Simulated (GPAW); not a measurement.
# CrO2: what the settings do to the optical spectrum

How far do the settings move the optical read-outs of CrO2?

Main program and level: GPAW 26.7.0; DFT, PBE, plane-wave PAW (GPAW data sets), scalar-relativistic, RPA, optical limit.

**1. The structure**

The structure is tetragonal, space group P4_2/mnm (No. 136). The conventional cell has a = 4.421 Å, b = 4.421 Å, c = 2.917 Å, α = 90.00°, β = 90.00°, γ = 90.00°. Cr has 6 O at 1.88 to 1.92 Å nearest. Nearest to O lie 3 Cr at 1.88 to 1.92 Å. Farther neighbours and most contacts between anions are not listed.

Structure file:

```cif
data_structure
_symmetry_space_group_name_H-M 'P 1'
_symmetry_Int_Tables_number 1
_cell_length_a 4.4210
_cell_length_b 4.4210
_cell_length_c 2.9170
_cell_angle_alpha 90.000
_cell_angle_beta 90.000
_cell_angle_gamma 90.000
_cell_volume 57.01
loop_
_atom_site_label
_atom_site_type_symbol
_atom_site_fract_x
_atom_site_fract_y
_atom_site_fract_z
_atom_site_occupancy
Cr1 Cr 0.50000 0.50000 0.50000 1
Cr2 Cr 0.00000 0.00000 0.00000 1
O3 O 0.80100 0.19900 0.50000 1
O4 O 0.69900 0.69900 0.00000 1
O5 O 0.19900 0.80100 0.50000 1
O6 O 0.30100 0.30100 0.00000 1
```

**2. Ground state**

First the ground state: is it a metal or has it a gap?

This step: DFT, PBE, plane-wave PAW (GPAW data sets), scalar-relativistic, ground state (GPAW 26.7.0).

File gs.py:

```python
from ase import Atoms
from ase.dft.bandgap import bandgap
from gpaw import GPAW, PW, FermiDirac

atoms = Atoms(['Cr', 'Cr', 'O', 'O', 'O', 'O'],
              cell=[[4.42100000, 0.00000000, 0.00000000],
                    [0.00000000, 4.42100000, 0.00000000],
                    [0.00000000, 0.00000000, 2.91700000]],
              scaled_positions=[[0.50000000, 0.50000000, 0.50000000],
                                [0.00000000, 0.00000000, 0.00000000],
                                [0.80100000, 0.19900000, 0.50000000],
                                [0.69900000, 0.69900000, 0.00000000],
                                [0.19900000, 0.80100000, 0.50000000],
                                [0.30100000, 0.30100000, 0.00000000]],
              pbc=[True, True, True])
atoms.set_initial_magnetic_moments([3.0, 3.0, 0.0, 0.0, 0.0, 0.0])
atoms.calc = GPAW(mode=PW(500), xc='PBE', kpts={'size': (5, 5, 8), 'gamma': True},
                  occupations=FermiDirac(0.05), maxiter=150, txt='gs.txt')
print('energy (eV)', atoms.get_potential_energy())
print('Fermi level (eV)', atoms.calc.get_fermi_level())
print('valence electrons', atoms.calc.get_number_of_electrons())
print('gap (eV)', bandgap(atoms.calc, output=None)[0])
print('direct gap (eV)', bandgap(atoms.calc, direct=True, output=None)[0])
print('moments', atoms.get_magnetic_moments().round(3).tolist())
atoms.calc.write('gs.gpw')
```

Started as:

```console
$ OMP_NUM_THREADS=1 python gs.py
```

Numbers of over 12 decimals in the logs are rounded to 6 here.

What it wrote:

```text
__  _  _
 | _ |_)|_||  |
 |__||  | ||/\| - 26.7.0

Versions:
  Python: 3.12.14
  ASE:    3.29.0
  Numpy:  2.5.5
  Scipy:  1.18.1
  Libxc:  7.0.0

Input parameters:
  mode=PW(ecut=500.0),
  kpts=MonkhorstPack(size=(5, 5, 8), gamma=True),
  maxiter=150,
  occupations=Occupations(name='fermi-dirac', width=0.05, fixmagmom=False),
  xc=XC(name='PBE')

Diagonalizing LCAO Hamiltonian
Converting LCAO to pw mode
[...]
|         25 |        11.258 |     0.000 |        12.440 |     0.000 |
|        ... |               |           |               |           |
|         29 |        15.047 |     0.000 |        17.190 |     0.000 |

No gap
No difference between direct/indirect transitions

--- standard output ---
energy (eV) -48.719699
Fermi level (eV) 6.498510
valence electrons 36.0
gap (eV) 0.0
direct gap (eV) 0.0
moments [2.06, 2.06, -0.059, -0.059, -0.059, -0.059]
[key lines of the parts left out:]
Converged in 13 steps
Free energy:     -48.726580
dipole moment: (-11.076558, -11.076558, -23.727522)  # |e|*Ang
```

The job ended after 84 s (1 thread of Arm Neoverse V2, shared host; peak memory 0.22 GiB).

This step gave:

```
energy       : -48.72 eV
Fermi energy : 6.499 eV
electrons    : 36
site moments : 2.06, 2.06, -0.059, -0.059, -0.059, -0.059 μB
```

There are states at the Fermi level within the smearing, so the occupations stay smeared and the carriers get a Drude term.

**3. Bands for the response**

At the fixed density, many empty bands are solved on the mesh of the response, since the spectrum sums over them.

This step: DFT, PBE, plane-wave PAW (GPAW data sets), scalar-relativistic, bands at fixed density (GPAW 26.7.0).

File nscf.py:

```python
from ase.dft.bandgap import bandgap
from gpaw import GPAW, FermiDirac

calc = GPAW('gs.gpw').fixed_density(kpts={'size': (8, 8, 12), 'gamma': True}, nbands=58, convergence={'bands': 52},
                                    occupations=FermiDirac(0.05), txt='nscf.txt')
print('gap (eV)', bandgap(calc, output=None)[0])
print('direct gap (eV)', bandgap(calc, direct=True, output=None)[0])
calc.write('full.gpw', mode='all')
```

Started as:

```console
$ OMP_NUM_THREADS=1 python nscf.py
```

What it wrote:

```text
Diagonalizing LCAO Hamiltonian
Converting LCAO to pw mode
convergence criteria:
- Maximum integral of absolute [eigenst]ate change: 4e-08 eV^2 / valence electron
maximum number of iterations: 150

SCF iterations
|iter     |      energy | eigst |  dens |  magmom |
|iter:   1||             | +3.16 |       |  +4.0000|
|iter:   2||             | +2.30 |       |  +4.0000|
|iter:   3||             | +1.45 |       |  +4.0000|
[...]
|iter:   9||             | -6.27 |       |  +4.0000|
|iter:  10||             | -7.16 |       |  +4.0000|
|iter:  11||             | -7.63c|       |  +4.0000|
SCF steps: 11
  __  _  _
 | _ |_)|_||  |
 |__||  | ||/\| - 26.7.0

Versions:
  Python: 3.12.14
  ASE:    3.29.0
  Numpy:  2.5.5
  Scipy:  1.18.1
  Libxc:  7.0.0

Input parameters:
  mode=PW(ecut=500.0),
  convergence={'bands': 52},
  gpts=array([24, 24, 16]),
  kpts=MonkhorstPack(size=(8, 8, 12), gamma=True),
  maxiter=150,
  nbands=58,
  occupations=Occupations(name='fermi-dirac', width=0.05, fixmagmom=False),
  parallel={},
  xc=XC(name='PBE')

--- standard output ---
gap (eV) 0.0
direct gap (eV) 0.0
```

Run time: 6.8 min. Hardware: 1 thread; peak memory 0.64 GiB.

**4. Dielectric function, RPA**

Transitions between filled and empty bands, summed over the zone, give the optical response, so mesh, band count and broadening shape it.

The induced potential is part of this response.

This step: DFT, PBE, plane-wave PAW (GPAW data sets), scalar-relativistic, RPA, optical limit (GPAW 26.7.0).

File df.py:

```python
from gpaw.response.df import DielectricFunction

df = DielectricFunction('full.gpw', frequencies={'type': 'nonlinear', 'domega0': 0.03, 'omega2': 8},
                        ecut=30,
                        eta=0.05,
                        nbands=52,
                        rate=0.2,
                        txt='df.txt')
for direction in ['x', 'z']:
    df.get_dielectric_function(xc='RPA', direction=direction, filename=f'df_{direction}.csv')
```

Started as:

```console
$ OMP_NUM_THREADS=1 python df.py
```

What it wrote:

```text
Using integrator: PointIntegrator
NonLinearFrequencyDescriptor(from 0.000 to 49.084 eV, 463 points)
Nonperiodic BCs:  [False False False]
Using integrator: PointIntegrator
NonLinearFrequencyDescriptor(from 0.000 to 49.084 eV, 463 points)
Nonperiodic BCs:  [False False False]
Using integrator: PointIntegrator

Calculating chi0 body with:
    Ground state adapter containing:
    Number of spins: 2
    Number of kpoints: 768
    Number of irreducible kpoints: 147
    Number of completely occupied states: 16
    Number of partially occupied states: 22

[...]
Integral kind: spectral function wings

Calculating drude chi0 with:
    Number of frequency points:463
    Plasma frequency decay rate: 0.2 eV

    Ground state adapter containing:
    Number of spins: 2
    Number of kpoints: 768
    Number of irreducible kpoints: 147
    Number of completely occupied states: 16
    Number of partially occupied states: 22

Symmetries of q_c:
    Direct symmetries (Uq -> q): 8
    Indirect symmetries (TUq -> q): 0
In total 8 allowed symmetries.

147 groups of equivalent kpoints. 80.859375% reduction.

Integral kind: intraband
Plasma frequency:
[[1.6 +0.j 0.02-0.j 0.  +0.j]
 [0.02-0.j 1.6 +0.j 0.  +0.j]
 [0.  +0.j 0.  +0.j 1.83-0.j]]
```

It took 87 s on 1 thread; peak memory 0.29 GiB.

The Im ε has structure finer than the step of the table below, so its rows give means over 1 eV, whole bins alone (the curve runs from 0.619 to 25.0 eV). Peaks (eV: height): E ∥ x 0.8: 12.7, 2.2: 8.52, 2.7: 9.94, 3.3: 7.98, 5.8: 6.34, 9.5: 9.84, 14.3: 4.78; E ∥ z 0.7: 17.6, 1.0: 17.4, 3.8: 9.17, 5.9: 8.84, 9.8: 13.2, 15.7: 4.98.

Sum at mesh points, not converged in k. Im ε against photon energy; means over each step:

| photon energy (eV) | E ∥ x | E ∥ z |
| --- | --- | --- |
| 2 | 5.56 | 2.76 |
| 3 | 7.74 | 7.39 |
| 4 | 6.34 | 8.06 |
| 5 | 5.56 | 5.94 |
| 6 | 5.55 | 7.08 |
| 7 | 4.16 | 7.02 |
| 8 | 2.43 | 4.77 |
| 9 | 5.25 | 3.84 |
| 10 | 5.51 | 6.74 |
| 11 | 2.71 | 2.10 |
| 12 | 3.75 | 1.74 |
| 13 | 3.70 | 1.66 |
| 14 | 4.20 | 2.49 |
| 15 | 4.22 | 3.84 |
| 16 | 2.52 | 4.55 |
| 17 | 1.29 | 2.82 |
| 18 | 1.60 | 2.55 |
| 19 | 1.97 | 2.01 |
| 20 | 2.08 | 1.98 |
| 21 | 1.85 | 1.81 |
| 22 | 1.54 | 1.28 |
| 23 | 1.22 | 1.59 |
| 24 | 1.26 | 1.13 |

**5. Local-field cutoff, 130 eV**

Local fields come from the short-wavelength part of the response; the cutoff sets how many plane waves describe it.

File df.py:

```python
from gpaw.response.df import DielectricFunction

df = DielectricFunction('full.gpw', frequencies={'type': 'nonlinear', 'domega0': 0.03, 'omega2': 8},
                        ecut=130,
                        eta=0.05,
                        nbands=52,
                        rate=0.2,
                        txt='df.txt')
for direction in ['z']:
    df.get_dielectric_function(xc='RPA', direction=direction, filename=f'df_{direction}.csv')
```

Started as:

```console
$ OMP_NUM_THREADS=1 python df.py
```

What it wrote:

```text
Using integrator: PointIntegrator
NonLinearFrequencyDescriptor(from 0.000 to 49.084 eV, 463 points)
Nonperiodic BCs:  [False False False]
Using integrator: PointIntegrator
NonLinearFrequencyDescriptor(from 0.000 to 49.084 eV, 463 points)
Nonperiodic BCs:  [False False False]
Using integrator: PointIntegrator

Calculating chi0 body with:
    Ground state adapter containing:
    Number of spins: 2
    Number of kpoints: 768
    Number of irreducible kpoints: 147
    Number of completely occupied states: 16
    Number of partially occupied states: 22

[...]
Integral kind: spectral function wings

Calculating drude chi0 with:
    Number of frequency points:463
    Plasma frequency decay rate: 0.2 eV

    Ground state adapter containing:
    Number of spins: 2
    Number of kpoints: 768
    Number of irreducible kpoints: 147
    Number of completely occupied states: 16
    Number of partially occupied states: 22

Symmetries of q_c:
    Direct symmetries (Uq -> q): 8
    Indirect symmetries (TUq -> q): 0
In total 8 allowed symmetries.

147 groups of equivalent kpoints. 80.859375% reduction.

Integral kind: intraband
Plasma frequency:
[[1.6 +0.j 0.02-0.j 0.  +0.j]
 [0.02-0.j 1.6 +0.j 0.  +0.j]
 [0.  +0.j 0.  +0.j 1.83-0.j]]
```

Wall time 1.9 min (1 thread); peak memory 0.96 GiB.

The Im ε has structure finer than the step of the table below, so its rows give means over 0.5 eV, whole bins alone (the curve runs from 0.619 to 25.0 eV). Peaks (eV: height): base run 0.68: 17.6, 1.04: 17.4, 3.85: 9.17, 5.92: 8.84, 9.75: 13.2, 15.73: 4.98; local-field cutoff, 130 eV 0.68: 17.6, 1.04: 17.4, 3.85: 9.01, 5.92: 8.38, 7.61: 7.40, 10.24: 5.09, 16.96: 18.0.

The runs together. Table of Im ε by photon energy; means over each step:

| photon energy (eV) | base run | local-field cutoff, 130 eV |
| --- | --- | --- |
| 1.0 | 14.1 | 14.1 |
| 1.5 | 4.02 | 4.01 |
| 2.0 | 1.94 | 1.94 |
| 2.5 | 5.77 | 5.71 |
| 3.0 | 7.31 | 7.21 |
| 3.5 | 8.27 | 8.17 |
| 4.0 | 8.50 | 8.34 |
| 4.5 | 6.27 | 6.09 |
| 5.0 | 5.88 | 5.65 |
| 5.5 | 6.41 | 6.08 |
| 6.0 | 7.47 | 7.09 |
| 6.5 | 7.13 | 6.70 |
| 7.0 | 7.19 | 6.84 |
| 7.5 | 6.48 | 6.38 |
| 8.0 | 4.42 | 4.68 |
| 8.5 | 3.57 | 3.02 |
| 9.0 | 3.61 | 2.61 |
| 9.5 | 6.39 | 2.18 |
| 10.0 | 7.76 | 3.56 |
| 10.5 | 2.75 | 3.98 |
| 11.0 | 2.12 | 2.74 |
| 11.5 | 1.69 | 2.02 |
| 12.0 | 1.80 | 1.90 |
| 12.5 | 1.73 | 1.81 |
| 13.0 | 1.52 | 1.49 |
| 13.5 | 2.12 | 1.75 |
| 14.0 | 2.50 | 1.95 |
| 14.5 | 2.69 | 1.95 |
| 15.0 | 3.97 | 2.37 |
| 15.5 | 4.72 | 2.74 |
| 16.0 | 4.54 | 3.53 |
| 16.5 | 4.05 | 5.75 |
| 17.0 | 2.64 | 10.6 |
| 17.5 | 2.33 | 2.94 |
| 18.0 | 2.52 | 2.41 |
| 18.5 | 2.49 | 2.28 |
| 19.0 | 1.99 | 1.76 |
| 19.5 | 1.75 | 1.51 |
| 20.0 | 2.02 | 1.69 |
| 20.5 | 2.11 | 1.86 |
| 21.0 | 1.87 | 1.72 |
| 21.5 | 1.38 | 1.23 |
| 22.0 | 1.24 | 1.07 |
| 22.5 | 1.43 | 1.10 |
| 23.0 | 1.65 | 1.28 |
| 23.5 | 1.44 | 1.50 |
| 24.0 | 1.13 | 1.30 |
| 24.5 | 0.886 | 1.03 |

**6. Broadening, 0.5 eV**

The broadening is typed; it stands in for lifetimes and for the finite mesh, and it sets peak heights.

File df.py:

```python
from gpaw.response.df import DielectricFunction

df = DielectricFunction('full.gpw', frequencies={'type': 'nonlinear', 'domega0': 0.03, 'omega2': 8},
                        ecut=30,
                        eta=0.5,
                        nbands=52,
                        rate=0.2,
                        txt='df.txt')
for direction in ['x']:
    df.get_dielectric_function(xc='RPA', direction=direction, filename=f'df_{direction}.csv')
```

Started as:

```console
$ OMP_NUM_THREADS=1 python df.py
```

What it wrote:

```text
Using integrator: PointIntegrator
NonLinearFrequencyDescriptor(from 0.000 to 49.084 eV, 463 points)
Nonperiodic BCs:  [False False False]
Using integrator: PointIntegrator
NonLinearFrequencyDescriptor(from 0.000 to 49.084 eV, 463 points)
Nonperiodic BCs:  [False False False]
Using integrator: PointIntegrator

Calculating chi0 body with:
    Ground state adapter containing:
    Number of spins: 2
    Number of kpoints: 768
    Number of irreducible kpoints: 147
    Number of completely occupied states: 16
    Number of partially occupied states: 22

[...]
Integral kind: spectral function wings

Calculating drude chi0 with:
    Number of frequency points:463
    Plasma frequency decay rate: 0.2 eV

    Ground state adapter containing:
    Number of spins: 2
    Number of kpoints: 768
    Number of irreducible kpoints: 147
    Number of completely occupied states: 16
    Number of partially occupied states: 22

Symmetries of q_c:
    Direct symmetries (Uq -> q): 8
    Indirect symmetries (TUq -> q): 0
In total 8 allowed symmetries.

147 groups of equivalent kpoints. 80.859375% reduction.

Integral kind: intraband
Plasma frequency:
[[1.6 +0.j 0.02-0.j 0.  +0.j]
 [0.02-0.j 1.6 +0.j 0.  +0.j]
 [0.  +0.j 0.  +0.j 1.83-0.j]]
```

Run time: 89 s. Hardware: 1 thread; peak memory 0.29 GiB.

The Im ε has structure finer than the step of the table below, so its rows give means over 1 eV, whole bins alone (the curve runs from 0.619 to 25.0 eV). Peaks (eV: height): base run 0.8: 12.7, 2.2: 8.52, 2.7: 9.94, 3.3: 7.98, 5.8: 6.34, 9.5: 9.84, 14.3: 4.78; broadening, 0.5 eV 2.8: 6.57, 9.5: 5.61, 14.3: 3.93.

The runs together. Im ε against photon energy; means over each step:

| photon energy (eV) | base run | broadening, 0.5 eV |
| --- | --- | --- |
| 2 | 5.56 | 5.86 |
| 3 | 7.74 | 6.47 |
| 4 | 6.34 | 5.86 |
| 5 | 5.56 | 5.33 |
| 6 | 5.55 | 4.98 |
| 7 | 4.16 | 4.06 |
| 8 | 2.43 | 3.28 |
| 9 | 5.25 | 4.59 |
| 10 | 5.51 | 4.68 |
| 11 | 2.71 | 3.28 |
| 12 | 3.75 | 3.56 |
| 13 | 3.70 | 3.62 |
| 14 | 4.20 | 3.81 |
| 15 | 4.22 | 3.66 |
| 16 | 2.52 | 2.57 |
| 17 | 1.29 | 1.73 |
| 18 | 1.60 | 1.73 |
| 19 | 1.97 | 1.90 |
| 20 | 2.08 | 1.94 |
| 21 | 1.85 | 1.78 |
| 22 | 1.54 | 1.52 |
| 23 | 1.22 | 1.29 |
| 24 | 1.26 | 1.21 |

(Continued in part 2 of 2.)

[Machine, clock and banner lines and Python warnings are left out of the logs.]

[Logs are printed without paths, hosts, clocks, repeated set-up lines and the standing remarks that a program may print on its own settings, such as how far it seeks lower states.]

[Hosts, paths, dates, database ids (printed as entryN), source tags and the programs' standing remarks are cut or masked in the printed files.]
